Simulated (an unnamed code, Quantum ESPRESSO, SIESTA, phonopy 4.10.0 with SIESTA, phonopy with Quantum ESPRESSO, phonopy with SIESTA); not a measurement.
# KCaF3 (Pm-3m): converging finite-displacement phonons, part 3 of 3

Wanted: convergence of finite-displacement phonons of KCaF3 (Pm-3m).

Quantum ESPRESSO 7.5; DFT LDA, plane waves, GBRV ultrasoft pseudopotentials (first level; the others are named where they enter).

So far, highest optical zone-centre mode (no LO-TO term) (cm⁻¹): step 5 (from forces to phonons, Quantum ESPRESSO LDA (own cell)) 474; step 10 (from forces to phonons, shift 0.001 Å) 595; step 13 (force constants by phonopy, shift 0.005 Å) 597; step 16 (from forces to phonons, shift 0.05 Å) 596; step 19 (force constants by phonopy, shift 0.1 Å) 600.

## Step 20: The two compared: Quantum ESPRESSO LDA GBRV ultrasoft 45 (own cell) and SIESTA LDA DZP, shift 0.1 A

Worked out from the results:

| Item | Value |
| --- | --- |
| root-mean-square difference | 118.5 cm⁻¹ |
| largest difference | 175.1 cm⁻¹ |

Optical modes, paired by symmetry label. Frequencies side by side, by row:

| q (reciprocal lattice) | mode | Quantum ESPRESSO LDA GBRV ultrasoft 45 (own cell) (cm⁻¹) | SIESTA LDA DZP, shift 0.1 A (cm⁻¹) |
| --- | --- | --- | --- |
| 0 0 0 | 1 | -64.78 | 110.3 |
| 0 0 0 | 2 | -64.78 | 110.3 |
| 0 0 0 | 3 | -64.78 | 110.3 |
| 0 0 0 | 4 | -16.83 | 78.35 |
| 0 0 0 | 5 | -16.83 | 78.35 |
| 0 0 0 | 6 | -16.83 | 78.35 |
| 0 0 0 | 10 | 173.9 | 200.1 |
| 0 0 0 | 11 | 173.9 | 200.1 |
| 0 0 0 | 12 | 173.9 | 200.1 |
| 0 0 0 | 13 | 474.4 | 599.9 |
| 0 0 0 | 14 | 474.4 | 599.9 |
| 0 0 0 | 15 | 474.4 | 599.9 |

The largest difference on the solved modes is 175.1 cm⁻¹, 37 % of the first level's highest frequency, on a mode that goes from 65i to 110 cm⁻¹.

## Step 21: Forces on displaced atoms, shift 0.2 Å

forces.py reads:

```python
import os
import numpy as np
from ase.io import read, write
from ase.units import Rydberg
from ase.calculators.siesta import Siesta
from ase.calculators.siesta.parameters import Species
from glob import glob

def calculator(label):
    return Siesta(label='siesta', directory=label, command='mpirun -n 2 siesta < PREFIX.fdf > PREFIX.out', xc='PW92', basis_set='DZP',
                  energy_shift=0.02 * Rydberg, mesh_cutoff=800 * Rydberg, spin='non-polarized', pseudo_path=os.path.abspath('pseudo'), symlink_pseudos=True,
                  species=[Species(symbol=e, basis_set='DZP', pseudopotential=e + '.psml') for e in ['K', 'Ca', 'F']],
                  fdf_arguments={'kgrid.MonkhorstPack': ['6 0 0 0.0', '0 6 0 0.0', '0 0 6 0.0'], 'SCF.DM.Tolerance': 1e-6, 'MaxSCFIterations': 200, 'SCF.MustConverge': True,
                                 'ElectronicTemperature': '0.01 eV', 'SCF.Mixer.Weight': 0.2, 'SCF.Mixer.History': 8, 'Diag.ParallelOverK': True,
                                 'Grid.CellSampling': ['0.5 0.5 0.0', '0.5 0.0 0.5', '0.0 0.5 0.5']})

forces = []
for name in sorted(glob('POSCAR-*')):
    atoms = read(name, format='vasp')
    atoms.calc = calculator(name.replace('POSCAR', 'disp'))
    forces.append(atoms.get_forces())
    print(name, 'energy', round(atoms.get_potential_energy(), 6), 'eV  largest force', round(float(abs(forces[-1]).max()), 5), 'eV/A', flush=True)
np.save('forces.npy', np.array(forces))
```

POSCAR reads:

```
K  Ca F 
 1.0000000000000000
     4.3197753999999975    0.0000000000000000    0.0000000000000000
     0.0000000000000000    4.3197753999999975    0.0000000000000000
     0.0000000000000000    0.0000000000000000    4.3197753999999975
 K   Ca  F  
   1   1   3
Direct
  0.5000000000000000  0.5000000000000000  0.5000000000000000
  0.0000000000000000  0.0000000000000000  0.0000000000000000
  0.0000000000000000  0.5000000000000000  0.0000000000000000
  0.0000000000000000  0.0000000000000000  0.5000000000000000
  0.5000000000000000  0.0000000000000000  0.0000000000000000
```

displace.py reads:

```python
import phonopy
from phonopy.interface.calculator import read_crystal_structure, write_supercells_with_displacements

cell, info = read_crystal_structure('POSCAR', interface_mode='vasp')
ph = phonopy.Phonopy(cell, supercell_matrix=[1, 1, 1], primitive_matrix='P')
ph.generate_displacements(distance=0.2)
write_supercells_with_displacements('vasp', ph.supercell, ph.supercells_with_displacements)
ph.save('phonopy_disp.yaml')
print(len(ph.supercells_with_displacements), 'displaced supercells of', len(ph.supercell), 'atoms')
```

Run with:

```bash
python displace.py
python forces.py
```

What it wrote:

```text
POSCAR-001 energy -3875.196213 eV  largest force 0.37729 eV/A
POSCAR-002 energy -3874.861551 eV  largest force 3.98545 eV/A
POSCAR-003 energy -3875.042668 eV  largest force 2.62737 eV/A
```

The largest force components lie between 0.38 and 4.0 eV/Å.

## Step 22: From forces to phonons, shift 0.2 Å

phonons.py reads:

```python
import numpy as np
import phonopy

ph = phonopy.load('phonopy_disp.yaml', produce_fc=False, is_nac=False)
f = np.load('forces.npy')
ph.forces = f - f.mean(axis=1, keepdims=True)
ph.produce_force_constants()
ph.symmetrize_force_constants()
ph.run_qpoints([[0, 0, 0]])
print('THz', np.round(ph.qpoints.frequencies[0], 3))
ph.set_irreps([0, 0, 0], degeneracy_tolerance=0.05)
ph.show_irreps()
```

Run with:

```bash
python phonons.py
```

What it wrote:

```text
THz [-0.     0.     0.     1.212  1.212  1.212  3.212  3.212  3.212  5.888
  5.888  5.888 18.51  18.51  18.51 ]

-------------------------------
  Irreducible representations
-------------------------------
q-point: [0. 0. 0.]
Point group: m-3m
Point group at q-point: m-3m

Original rotation matrices:

     1         2         3         4         5         6
 --------  --------  --------  --------  --------  --------
  1  0  0  -1  0  0   0 -1  0   0  1  0  -1  0  0   1  0  0
  0  1  0   0 -1  0   1  0  0  -1  0  0   0 -1  0   0  1  0
  0  0  1   0  0 -1   0  0  1   0  0 -1   0  0  1   0  0 -1

     7         8         9        10        11        12
 --------  --------  --------  --------  --------  --------
[...]
13        14        15        16        17        18
 --------  --------  --------  --------  --------  --------
[...]
37        38        39        40        41        42
[...]
43        44        45        46        47        48
[...]
Transformation matrix:

 1.000  0.000  0.000
 0.000  1.000  0.000
[...]
C2        sgd       C3        S6        C4        S4
[...]
C3        S6        C2        sgd       C3        S6
[...]
C4        S4        C3        S6        C4        S4
[...]
C3        S6        C2        sgd       C3        S6
 --------  --------  --------  --------  --------  --------
[...]
C2        sgd       C3        S6        C4        S4
 --------  --------  --------  --------  --------  --------
[...]
0  0 -1   0  0  1   0  0 -1   0  0  1   0  0 -1   0  0  1
  0 -1  0   0  1  0  -1  0  0   1  0  0   0  1  0   0 -1  0

Character table:

  1 (  -0.000): T1u
    ( 3,   0.0) ( 3, 180.0) ( 1,   0.0) ( 1, 180.0) ( 1, 180.0) ( 1,   0.0)
    ( 1,   0.0) ( 1, 180.0) ( 1, 180.0) ( 1,   0.0) ( 1, 180.0) ( 1,   0.0)
    ( 1, 180.0) ( 1,   0.0) ( 1, 180.0) ( 1,   0.0) ( 0,   0.0) ( 0,   0.0)
[...]
4 (   1.212): T2u
[...]
7 (   3.212): T1u
[...]
10 (   5.888): T1u
[...]
13 (  18.510): T1u
[...]
( 0,   0.0) ( 0,   0.0) ( 1, 180.0) ( 1,   0.0) ( 0,   0.0) ( 0,   0.0)
    ( 1, 180.0) ( 1,   0.0) ( 0,   0.0) ( 0,   0.0) ( 1,   0.0) ( 1, 180.0)
```

The highest optical mode goes from 474 cm⁻¹ in the first run to 617 cm⁻¹ in the same cell. The imaginary modes of the first level are gone.

## Step 23: Side by side: Quantum ESPRESSO LDA GBRV ultrasoft 45 (own cell) and SIESTA LDA DZP, shift 0.2 A

Worked out from the results:

| Property | Result |
| --- | --- |
| root-mean-square difference | 116.0 cm⁻¹ |
| largest difference | 171.9 cm⁻¹ |

Optical modes, paired by symmetry label. Frequencies side by side, by row:

| q (reciprocal lattice) | mode | Quantum ESPRESSO LDA GBRV ultrasoft 45 (own cell) (cm⁻¹) | SIESTA LDA DZP, shift 0.2 A (cm⁻¹) |
| --- | --- | --- | --- |
| 0 0 0 | 1 | -64.78 | 107.2 |
| 0 0 0 | 2 | -64.78 | 107.2 |
| 0 0 0 | 3 | -64.78 | 107.2 |
| 0 0 0 | 4 | -16.83 | 40.42 |
| 0 0 0 | 5 | -16.83 | 40.42 |
| 0 0 0 | 6 | -16.83 | 40.42 |
| 0 0 0 | 10 | 173.9 | 196.4 |
| 0 0 0 | 11 | 173.9 | 196.4 |
| 0 0 0 | 12 | 173.9 | 196.4 |
| 0 0 0 | 13 | 474.4 | 617.4 |
| 0 0 0 | 14 | 474.4 | 617.4 |
| 0 0 0 | 15 | 474.4 | 617.4 |

The largest difference on the solved modes is 171.9 cm⁻¹, 36 % of the first level's highest frequency, on a mode that goes from 65i to 107 cm⁻¹.

## Step 24: The ladder

Results are set side by side.

Optical modes at the zone centre, no LO-TO term. Levels:

| level | volume (Å³/atom) | highest (cm⁻¹) | median (cm⁻¹) | lowest optical (cm⁻¹) | imaginary modes |
| --- | --- | --- | --- | --- | --- |
| Quantum ESPRESSO LDA GBRV ultrasoft 45 (own cell) | 16.12 | 474.4 | 78.5 | -64.8 | 6 |
| SIESTA LDA DZP, shift 0.02 A | 16.12 | 595.1 | 156.9 | 90.1 | 0 |
| SIESTA LDA DZP, shift 0.001 A | 16.12 | 594.9 | 157.3 | 83.2 | 0 |
| SIESTA LDA DZP, shift 0.005 A | 16.12 | 597 | 158.3 | 87.1 | 0 |
| SIESTA LDA DZP, shift 0.05 A | 16.12 | 596.4 | 155.9 | 85.9 | 0 |
| SIESTA LDA DZP, shift 0.1 A | 16.12 | 599.9 | 155.2 | 78.3 | 0 |
| SIESTA LDA DZP, shift 0.2 A | 16.12 | 617.4 | 151.8 | 40.4 | 0 |

The highest mode spans 474.4 to 617.4 cm⁻¹ over the rows.

## Step 25: Summary of results

| Property | Result |
| --- | --- |
| space group after relaxation | Pm-3m |
| highest and lowest optical mode, Quantum ESPRESSO LDA GBRV ultrasoft 45 (own cell) | 474 and -65 cm⁻¹ |
| highest and lowest optical mode, SIESTA LDA DZP, shift 0.02 A | 595 and 90 cm⁻¹ |
| highest and lowest optical mode, SIESTA LDA DZP, shift 0.001 A | 595 and 83 cm⁻¹ |
| highest and lowest optical mode, SIESTA LDA DZP, shift 0.005 A | 597 and 87 cm⁻¹ |
| highest and lowest optical mode, SIESTA LDA DZP, shift 0.05 A | 596 and 86 cm⁻¹ |
| highest and lowest optical mode, SIESTA LDA DZP, shift 0.1 A | 600 and 78 cm⁻¹ |
| highest and lowest optical mode, SIESTA LDA DZP, shift 0.2 A | 617 and 40 cm⁻¹ |
| highest optical zone-centre mode (no LO-TO term) (first level) | 474.4 cm⁻¹ |

Beside shift 0.02 A, shift 0.005 A and shift 0.05 A hold all modes within the tolerance of 5 cm⁻¹, while shift 0.2 A moves one by 49.7 cm⁻¹. Against the plane-wave reference shift 0.02 A misses by 25 % of its highest frequency (root mean square), an offset that the series doesn't resolve (program, basis, potentials). With Quantum ESPRESSO LDA the optical modes of KCaF3 at the zone centre run from 65i to 474 cm⁻¹, so the structure is a saddle point at this level. Without the LO-TO term the highest polar mode is the transverse one. Only Quantum ESPRESSO LDA GBRV ultrasoft 45 (own cell) has imaginary modes at the zone centre. All members share one cell. Only the limit of small shifts gives harmonic frequencies; anharmonic terms grow as the square of the shift, soonest in soft modes. Linewidths and thermal expansion are left out. The unnamed code's run uses PAW files made for PBE under another functional. The structure comes from a database and need not be the phase that is stable at ambient conditions.

[Host names and launcher messages were left out of these logs when they were recorded.]

[Logs are printed without paths, hosts, clocks, repeated set-up lines and the standing remarks that a program may print on its own settings, such as how far it seeks lower states.]

[Hosts, paths, dates, database ids (printed as entryN), source tags and the programs' standing remarks are cut or masked in the printed files.]
